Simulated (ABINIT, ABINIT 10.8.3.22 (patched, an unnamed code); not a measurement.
## How the form of the self-energy moves the gap of H4C (I-43m)

Wanted: the gap of H4C (I-43m) under several approximations, with cost.

Main program and level: ABINIT 10.8.3.22 (patched build); LDA and many-body steps on it, plane waves.

## (1) The starting structure

It takes space group I-43m (No. 217, cubic). Conventional cell: a = 4.958 Å, b = 4.958 Å, c = 4.958 Å, α = 90.00°, β = 90.00°, γ = 90.00°. Nearest to H lie 1 C at 1.09 Å. Nearest to C lie 4 H at 1.09 Å. Farther neighbours are not listed.

The cell and positions are those that the Materials Project relaxed with its own functionals (PBE, PBE+U or r2SCAN), kept fixed.

## (2) Empty states on the mesh, 4×4×4 mesh, 113 bands

This step: ABINIT 10.8.3.22 (patched build); DFT, LDA, plane waves, norm-conserving pseudopotentials.

The sums over transitions need many empty states on a uniform mesh; this step solves for them.

Contents of run.abi:

```
acell 3*1.0 Angstrom
rprim 
  -2.478924680900 2.478924680900 2.478924680900
  2.478924680900 -2.478924680900 2.478924680900
  2.478924680900 2.478924680900 -2.478924680900
ntypat 2
znucl 1 6
natom 5
typat 1 1 1 1 2
xred 
  0.000000000000 0.000000000000 0.746312870000
  0.746312870000 0.000000000000 0.000000000000
  0.000000000000 0.746312870000 0.000000000000
  0.253687130000 0.253687130000 0.253687130000
  0.000000000000 0.000000000000 0.000000000000
pp_dirpath "pseudos"
pseudos "H.upf, C.upf"
ecut 37
ngkpt 4 4 4
nshiftk 1
shiftk 0 0 0
kptopt 1
chksymbreak 0
iscf -2
irdden 1
istwfk *1
nband 113
nbdbuf 10
tolwfr 1e-09
nstep 60
prtvol 0
indata_prefix "in"
outdata_prefix "out"
tmpdata_prefix "tmp"
```

The run is started by

```
abinit run.abi > log
```

Numbers of over 12 decimals in the logs are rounded to 6 here.

What it wrote:

```text
.Version 10.8.3.22 of ABINIT. v10.8.2 released Aug 2026.

 Symmetries : space group I-4 3 m (#217); Bravais cI (body-center cubic)
[... echo of the input left out ...]
== DATASET  1 ==================================================================
-   mpi_nproc: 1, omp_nthreads: -1 (-1 if OMP is not activated)

--- !DatasetInfo
iteration_state: {dtset: 1, }
dimensions: {natom: 5, nkpt: 8, mband: 113, nsppol: 1, nspinor: 1, nspden: 1, mpw: 4434, }
cutoff_energies: {ecut:  37.0, pawecutdg:  -1.0, }
[...]
2.80547    2.80547    2.80787    2.82690    2.82690    2.82690    2.86453    2.86453
   2.90022    2.90022    2.90022    2.91193    2.91193    2.91193    2.94369    2.99134
   2.99196
 prteigrs : prtvol=0 or 1, do not print more k-points.

== END DATASET(S) ==============================================================
================================================================================

 -outvars: echo values of variables after computation  --------
            nband         113
             nkpt           8
          spgroup         217
 [... the other variables as echoed above ...]

 Calculation completed.
```

Elapsed: 89 s, on 1 MPI rank of Arm Neoverse V2, shared host; peak memory 0.13 GiB.

This step gave:

| Item | Value |
| --- | --- |
| gap | 7.292 eV |
| k of the valence top | 0, 0, 0 |
| k of the conduction bottom | 0, 0, 0 |
| least direct gap | 7.292 eV |
| k points computed | 8 |
| lowest point of the top converged band, above the valence top | 79.5168 eV |

On this mesh the gap is 7.292 eV.

The density comes from a self-consistent run that is not shown.

## (3) Screening, 4×4×4 mesh, 44 bands, screening to 114.3 eV

The RPA dielectric matrix is built and inverted for each q.

This step: RPA screening on LDA, plane waves, norm-conserving pseudopotentials.

Edit run.abi of step 2 so:

```diff
@@ -23,10 +23,11 @@
 chksymbreak 0
-iscf -2
-irdden 1
 istwfk *1
-nband 113
-nbdbuf 10
-tolwfr 1e-09
-nstep 60
-prtvol 0
+occopt 1
+irdwfk 1
+optdriver 3
+nband 44
+ecuteps 4.2
+inclvkb 2
+awtr 1
+symchi 1
 indata_prefix "in"
```

The run is started by

```
abinit run.abi > log
```

What it wrote:

```text
.Version 10.8.3.22 of ABINIT. v10.8.2 released Aug 2026.

 Symmetries : space group I-4 3 m (#217); Bravais cI (body-center cubic)
[... echo of the input left out ...]
== DATASET  1 ==================================================================
-   mpi_nproc: 1, omp_nthreads: -1 (-1 if OMP is not activated)

--- !DatasetInfo
iteration_state: {dtset: 1, }
dimensions: {natom: 5, nkpt: 8, mband: 44, nsppol: 1, nspinor: 1, nspden: 1, mpw: 4434, }
cutoff_energies: {ecut:  37.0, pawecutdg:  -1.0, }
electrons: {nelect:   8.00000000E+00, charge:   0.00000000E+00, occopt:   1.00000000E+00, tsmear:   1.00000000E-02, }

 SCREENING: Calculation of the susceptibility and dielectric matrices

 Based on a program developped by R.W. Godby, V. Olevano, G. Onida, and L. Reining.
 Incorporated in ABINIT by V. Olevano, G.-M. Rignanese, and M. Torrent.
.Using double precision arithmetic ; gwpc =  8

[... cell and pseudopotentials left out ...]
--------------------------------------------------------------------------------

 ==== K-mesh for the wavefunctions ====
 Number of points in the irreducible wedge :     8
[... list of points left out ...]
 Together with 24 symmetry operations and time-reversal symmetry
 yields    64 points in the full Brillouin Zone.

 ==== Q-mesh for the screening function ====
 Number of points in the irreducible wedge :     8
[... list of points left out ...]
 Together with 24 symmetry operations and time-reversal symmetry
 yields    64 points in the full Brillouin Zone.

 setmesh: FFT mesh size selected  =    25x   25x   25
          total number of points  =        15625

 vcoul_init : cutoff-mode = AUXILIARY_FUNCTION
 q-points for optical limit:   1
     1)      0.000010    0.000020    0.000030

- screening: taking advantage of time-reversal symmetry
- Maximum band index for partially occupied states nbvw = 4
- Remaining bands to be divided among processors   nbcw = 40
- Number of bands treated by each node ~40

 Number of electrons calculated from density =    8.0000; Expected =    8.0000
 average of density, n =  0.019456
 r_s =    2.3065
 omega_plasma =   13.4548 [eV]

 calculating chi0 at frequencies [eV] :
  1    0.000000E+00    0.000000E+00
  2    0.000000E+00    1.345480E+01

--------------------------------------------------------------------------------
  q-point number  1        q = ( 0.000000, 0.000000, 0.000000) [r.l.u.]
--------------------------------------------------------------------------------
[... chi0 elements left out ...]
 For q-point:  0.000010 0.000020 0.000030
  dielectric constant =   1.6079
  dielectric constant without local fields =   1.8143

  Average fulfillment of the sum rule on Im[epsilon] for q-point    1 :     63.48  [%]
[... wings left out ...]
  q-point number  2        q = ( 0.250000, 0.000000, 0.000000) [r.l.u.]
--------------------------------------------------------------------------------
[... chi0 elements left out ...]
  Average fulfillment of the sum rule on Im[epsilon] for q-point    2 :     80.73  [%]

 [... 6 further q-points ...]
```

The job ended after 10 s (1 MPI rank; peak memory 0.18 GiB).

This step gave:

```yaml
eps_infinity_with_local_fields_on_this_mesh_along_the_program_s_q_direction: 1.608
the_same_without_local_fields: 1.814
plasma_frequency: 13.45 eV
plane_waves_in_the_screening_matrix: 177
```

Local fields lower ε∞ by 11 %.

## (4) G0W0, Godby-Needs plasmon pole

The self-energy is evaluated for the states that the input lists, and the levels follow from it, in one-shot runs by the linearised quasiparticle equation.

This step: G0W0 on LDA, plane waves, norm-conserving pseudopotentials.

Edit run.abi of step 3 so:

```diff
@@ -26,8 +26,15 @@
 irdwfk 1
-optdriver 3
+optdriver 4
 nband 44
+gwcalctyp 0
+ecutsigx 37
+symsigma 1
+nkptgw 1
+kptgw 
+  0.0000000000 0.0000000000 0.0000000000
+bdgw 
+  2 8
 ecuteps 4.2
-inclvkb 2
-awtr 1
-symchi 1
+irdscr 1
+ppmodel 1
 indata_prefix "in"
```

The run is started by

```
abinit run.abi > log
```

What it wrote:

```text
.Version 10.8.3.22 of ABINIT. v10.8.2 released Aug 2026.

 Symmetries : space group I-4 3 m (#217); Bravais cI (body-center cubic)
[... echo of the input left out ...]
== DATASET  1 ==================================================================
-   mpi_nproc: 1, omp_nthreads: -1 (-1 if OMP is not activated)

--- !DatasetInfo
iteration_state: {dtset: 1, }
dimensions: {natom: 5, nkpt: 8, mband: 44, nsppol: 1, nspinor: 1, nspden: 1, mpw: 4434, }
cutoff_energies: {ecut:  37.0, pawecutdg:  -1.0, }
electrons: {nelect:   8.00000000E+00, charge:   0.00000000E+00, occopt:   1.00000000E+00, tsmear:   1.00000000E-02, }

 SIGMA: Calculation of the GW corrections

 Based on a program developped by R.W. Godby, V. Olevano, G. Onida, and L. Reining.
 Incorporated in ABINIT by V. Olevano, G.-M. Rignanese, and M. Torrent.
.Using double precision arithmetic ; gwpc =  8

[... cell and pseudopotentials left out ...]
--------------------------------------------------------------------------------

 ==== K-mesh for the wavefunctions ====
 Number of points in the irreducible wedge :     8
[... list of points left out ...]
 Together with 24 symmetry operations and time-reversal symmetry
 yields    64 points in the full Brillouin Zone.

 ==== Q-mesh for screening function ====
 Number of points in the irreducible wedge :     8
[... list of points left out ...]
 Together with 24 symmetry operations and time-reversal symmetry
 yields    64 points in the full Brillouin Zone.

 vcoul_init : cutoff-mode = AUXILIARY_FUNCTION
 q-points for optical limit:   1
     1)      0.000010    0.000020    0.000030
 setmesh: FFT mesh size selected  =    40x   40x   40
          total number of points  =        64000

 Number of electrons calculated from density =    8.0000; Expected =    8.0000
 average of density, n =  0.019456
 r_s =    2.3065
 omega_plasma =   13.4548 [eV]

 === KS Band Gaps ===
  >>>> For spin  1
   Minimum direct gap =   7.2921 [eV], located at k-point      :   0.0000  0.0000  0.0000
   Fundamental gap    =   7.2921 [eV], Top of valence bands at :   0.0000  0.0000  0.0000
                                       Bottom of conduction at :   0.0000  0.0000  0.0000
 SIGMA fundamental parameters:
 PLASMON POLE MODEL  1
 number of plane-waves for SigmaX                 4417
 number of plane-waves for SigmaC and W            177
 number of plane-waves for wavefunctions          4417
 number of bands                                    44
 number of independent spin polarizations            1
 number of spinorial components                      1
 number of k-points in IBZ                           8
 number of q-points in IBZ                           8
 number of symmetry operations                      24
 number of k-points in BZ                           64
 number of q-points in BZ                           64
 number of frequencies for dSigma/dE                 9
 frequency step for dSigma/dE [eV]                0.25
 number of omega for Sigma on real axis              0
 max omega for Sigma on real axis  [eV]           0.00
 zcut for avoiding poles [eV]                     0.10

 EPSILON^-1 parameters (SCR file):
 dimension of the eps^-1 matrix on file            177
 dimension of the eps^-1 matrix used               177
 number of plane-waves for wavefunctions          4417
 number of bands                                    44
 number of q-points in IBZ                           8
 number of frequencies                               2
 number of real frequencies                          1
 number of imag frequencies                          1

 matrix elements of self-energy operator (all in [eV])

 Perturbative Calculation

--- !SelfEnergy_ee
iteration_state: {dtset: 1, }
kpoint     : [   0.000,    0.000,    0.000, ]
spin       : 1
KS_gap     :    7.292
QP_gap     :   11.667
Delta_QP_KS:    4.375
data: !SigmaeeData |
     Band     E0 <VxcDFT>   SigX SigC(E0)      Z dSigC/dE  Sig(E)    E-E0       E
        2  -6.945 -14.081 -19.228   2.043   0.842  -0.187 -16.696  -2.614  -9.559
        3  -6.945 -14.081 -19.228   2.043   0.842  -0.187 -16.696  -2.614  -9.559
        4  -6.945 -14.081 -19.228   2.043   0.842  -0.187 -16.696  -2.614  -9.559
        5   0.347  -6.506  -2.657  -1.889   0.898  -0.114  -4.746   1.761   2.108
        6   5.306  -8.475  -3.483  -2.110   0.888  -0.126  -5.916   2.559   7.865
        7   5.306  -8.475  -3.483  -2.110   0.888  -0.126  -5.916   2.559   7.865
        8   5.306  -8.475  -3.483  -2.110   0.888  -0.126  -5.916   2.559   7.865

== END DATASET(S) ==============================================================
================================================================================

 -outvars: echo values of variables after computation  --------
           etotal      0.0000000000E+00
            nband          44
             nkpt           8
          spgroup         217
 [... the other variables as echoed above ...]

 Calculation completed.
```

Run time: 5 s. Hardware: 1 MPI rank; peak memory 0.19 GiB.

This step gave:

```yaml
g0w0_gap_on_the_points_computed: 11.67 eV
starting_gap_on_the_mesh: 7.292 eV
k_of_the_valence_top: 0, 0, 0
k_of_the_conduction_bottom: 0, 0, 0
z_at_the_valence_top: 0.842
z_at_the_conduction_bottom: 0.898
least_direct_g0w0_gap_on_the_computed_points: 11.67 eV
```

The gap on the mesh goes from 7.29 eV to 11.67 eV, a correction of +4.37 eV.

## (5) G0W0, Hybertsen-Louie plasmon pole

Edit run.abi of step 4 so:

```diff
@@ -38,3 +38,3 @@
 irdscr 1
-ppmodel 1
+ppmodel 2
 indata_prefix "in"
```

The run is started by

```
abinit run.abi > log
```

What it wrote:

```text
.Version 10.8.3.22 of ABINIT. v10.8.2 released Aug 2026.

 Symmetries : space group I-4 3 m (#217); Bravais cI (body-center cubic)
[... echo of the input left out ...]
== DATASET  1 ==================================================================
-   mpi_nproc: 1, omp_nthreads: -1 (-1 if OMP is not activated)

--- !DatasetInfo
iteration_state: {dtset: 1, }
dimensions: {natom: 5, nkpt: 8, mband: 44, nsppol: 1, nspinor: 1, nspden: 1, mpw: 4434, }
cutoff_energies: {ecut:  37.0, pawecutdg:  -1.0, }
electrons: {nelect:   8.00000000E+00, charge:   0.00000000E+00, occopt:   1.00000000E+00, tsmear:   1.00000000E-02, }

 SIGMA: Calculation of the GW corrections

 Based on a program developped by R.W. Godby, V. Olevano, G. Onida, and L. Reining.
 Incorporated in ABINIT by V. Olevano, G.-M. Rignanese, and M. Torrent.
.Using double precision arithmetic ; gwpc =  8

[... cell and pseudopotentials left out ...]
--------------------------------------------------------------------------------

 ==== K-mesh for the wavefunctions ====
 Number of points in the irreducible wedge :     8
[... list of points left out ...]
 Together with 24 symmetry operations and time-reversal symmetry
 yields    64 points in the full Brillouin Zone.

 ==== Q-mesh for screening function ====
 Number of points in the irreducible wedge :     8
[... list of points left out ...]
 Together with 24 symmetry operations and time-reversal symmetry
 yields    64 points in the full Brillouin Zone.

 vcoul_init : cutoff-mode = AUXILIARY_FUNCTION
 q-points for optical limit:   1
     1)      0.000010    0.000020    0.000030
 setmesh: FFT mesh size selected  =    40x   40x   40
          total number of points  =        64000

 Number of electrons calculated from density =    8.0000; Expected =    8.0000
[...]
number of q-points in BZ                           64
 number of frequencies for dSigma/dE                 9
 frequency step for dSigma/dE [eV]                0.25
 number of omega for Sigma on real axis              0
 max omega for Sigma on real axis  [eV]           0.00
 zcut for avoiding poles [eV]                     0.10

 EPSILON^-1 parameters (SCR file):
 dimension of the eps^-1 matrix on file            177
 dimension of the eps^-1 matrix used               177
 number of plane-waves for wavefunctions          4417
 number of bands                                    44
 number of q-points in IBZ                           8
 number of frequencies                               2
 number of real frequencies                          1
 number of imag frequencies                          1

 matrix elements of self-energy operator (all in [eV])

 Perturbative Calculation

--- !SelfEnergy_ee
iteration_state: {dtset: 1, }
kpoint     : [   0.000,    0.000,    0.000, ]
spin       : 1
KS_gap     :    7.292
QP_gap     :   11.906
Delta_QP_KS:    4.614
data: !SigmaeeData |
     Band     E0 <VxcDFT>   SigX SigC(E0)      Z dSigC/dE  Sig(E)    E-E0       E
        2  -6.945 -14.081 -19.228   1.821   0.874  -0.144 -16.990  -2.908  -9.853
        3  -6.945 -14.081 -19.228   1.821   0.874  -0.144 -16.990  -2.908  -9.853
        4  -6.945 -14.081 -19.228   1.821   0.874  -0.144 -16.990  -2.908  -9.853
        5   0.347  -6.506  -2.657  -1.986   0.915  -0.092  -4.800   1.706   2.053
        6   5.306  -8.475  -3.483  -2.153   0.909  -0.100  -5.895   2.580   7.886
        7   5.306  -8.475  -3.483  -2.153   0.909  -0.100  -5.895   2.580   7.886
        8   5.306  -8.475  -3.483  -2.153   0.909  -0.100  -5.895   2.580   7.886

== END DATASET(S) ==============================================================
================================================================================

 -outvars: echo values of variables after computation  --------
           etotal      0.0000000000E+00
            nband          44
             nkpt           8
          spgroup         217
 [... the other variables as echoed above ...]

 Calculation completed.
```

Wall time 5.8 s (1 MPI rank); peak memory 0.19 GiB.

This step gave:

| Quantity | Value |
| --- | --- |
| G0W0 gap on the points computed | 11.91 eV |
| starting gap on the mesh | 7.292 eV |
| k of the valence top | 0, 0, 0 |
| k of the conduction bottom | 0, 0, 0 |
| Z at the valence top | 0.874 |
| Z at the conduction bottom | 0.915 |
| least direct G0W0 gap on the computed points | 11.91 eV |

Against G0W0 in ABINIT (4×4×4 mesh, 44 bands, screening to 114.3 eV, Godby-Needs plasmon pole), the gap moves by +0.239 eV.

## (6) G0W0, Engel-Farid plasmon pole

Edit run.abi of step 5 so:

```diff
@@ -38,3 +38,3 @@
 irdscr 1
-ppmodel 2
+ppmodel 4
 indata_prefix "in"
```

The run is started by

```
abinit run.abi > log
```

What it wrote:

```text
.Version 10.8.3.22 of ABINIT. v10.8.2 released Aug 2026.

 Symmetries : space group I-4 3 m (#217); Bravais cI (body-center cubic)
[... echo of the input left out ...]
== DATASET  1 ==================================================================
-   mpi_nproc: 1, omp_nthreads: -1 (-1 if OMP is not activated)

--- !DatasetInfo
iteration_state: {dtset: 1, }
dimensions: {natom: 5, nkpt: 8, mband: 44, nsppol: 1, nspinor: 1, nspden: 1, mpw: 4434, }
cutoff_energies: {ecut:  37.0, pawecutdg:  -1.0, }
[...]
6   5.306  -8.475  -3.483  -2.131   0.894  -0.118  -5.917   2.558   7.864
        7   5.306  -8.475  -3.483  -2.131   0.894  -0.118  -5.917   2.558   7.864
        8   5.306  -8.475  -3.483  -2.131   0.894  -0.118  -5.917   2.558   7.864

== END DATASET(S) ==============================================================
================================================================================

 -outvars: echo values of variables after computation  --------
           etotal      0.0000000000E+00
            nband          44
             nkpt           8
          spgroup         217
 [... the other variables as echoed above ...]

 Calculation completed.
```

Run time: 3.1 s. Hardware: 1 MPI rank; peak memory 0.2 GiB.

Numbers from this step:

* G0W0 gap on the points computed: 11.79 eV
* starting gap on the mesh: 7.292 eV
* k of the valence top: 0, 0, 0
* k of the conduction bottom: 0, 0, 0
* least direct G0W0 gap on the computed points: 11.79 eV

Against G0W0 in ABINIT (4×4×4 mesh, 44 bands, screening to 114.3 eV, Godby-Needs plasmon pole), the gap moves by +0.122 eV.

## (7) One-shot COHSEX

This step: one-shot COHSEX on LDA, plane waves, norm-conserving pseudopotentials.

Edit run.abi of step 6 so:

```diff
@@ -28,3 +28,3 @@
 nband 44
-gwcalctyp 0
+gwcalctyp 7
 ecutsigx 37
@@ -38,3 +38,2 @@
 irdscr 1
-ppmodel 4
 indata_prefix "in"
```

The run is started by

```
abinit run.abi > log
```

What it wrote:

```text
.Version 10.8.3.22 of ABINIT. v10.8.2 released Aug 2026.

 Symmetries : space group I-4 3 m (#217); Bravais cI (body-center cubic)
[... echo of the input left out ...]
== DATASET  1 ==================================================================
-   mpi_nproc: 1, omp_nthreads: -1 (-1 if OMP is not activated)

--- !DatasetInfo
iteration_state: {dtset: 1, }
dimensions: {natom: 5, nkpt: 8, mband: 44, nsppol: 1, nspinor: 1, nspden: 1, mpw: 4434, }
cutoff_energies: {ecut:  37.0, pawecutdg:  -1.0, }
[...]
6   5.306  -8.475  -3.483  -3.156   1.000   0.000  -6.639   1.835   7.141
        7   5.306  -8.475  -3.483  -3.156   1.000   0.000  -6.639   1.835   7.141
        8   5.306  -8.475  -3.483  -3.156   1.000   0.000  -6.639   1.835   7.141

== END DATASET(S) ==============================================================
================================================================================

 -outvars: echo values of variables after computation  --------
           etotal      0.0000000000E+00
            nband          44
             nkpt           8
          spgroup         217
 [... the other variables as echoed above ...]

 Calculation completed.
```

The job ended after 1.8 s (1 MPI rank; peak memory 0.17 GiB).

Numbers from this step:

```yaml
quasiparticle_gap_on_the_points_computed: 13.69 eV
starting_gap_on_the_mesh: 7.292 eV
k_of_the_valence_top: 0, 0, 0
k_of_the_conduction_bottom: 0, 0, 0
least_direct_quasiparticle_gap_on_the_computed_points: 13.69 eV
```

Against G0W0 in ABINIT (4×4×4 mesh, 44 bands, screening to 114.3 eV, Godby-Needs plasmon pole), the gap moves by +2.023 eV.

(Part 1 of 2 ends here.)

[Paths, hosts, dates, memory and timing lines, banners, echoed tables and standing remarks are left out of the program output.]

[Logs are printed without paths, hosts, clocks, repeated set-up lines and the standing remarks that a program may print on its own settings, such as how far it seeks lower states.]

[Runs of the session that timed out or met a known fault of the program may be left out.]

[Hosts, paths, dates, database ids (printed as entryN), source tags and the programs' standing remarks are cut or masked in the printed files.]

[G0W0 gaps are taken among the corrected bands and points alone; a level outside them can change the order at an edge.]

[Where the unnamed code stands beside ABINIT at settings called matched, ABINIT's density can come from a denser mesh and the files from another edition; pairs whose starting gaps differed by over 0.03 eV were left out, so agreement reads better than it is.]
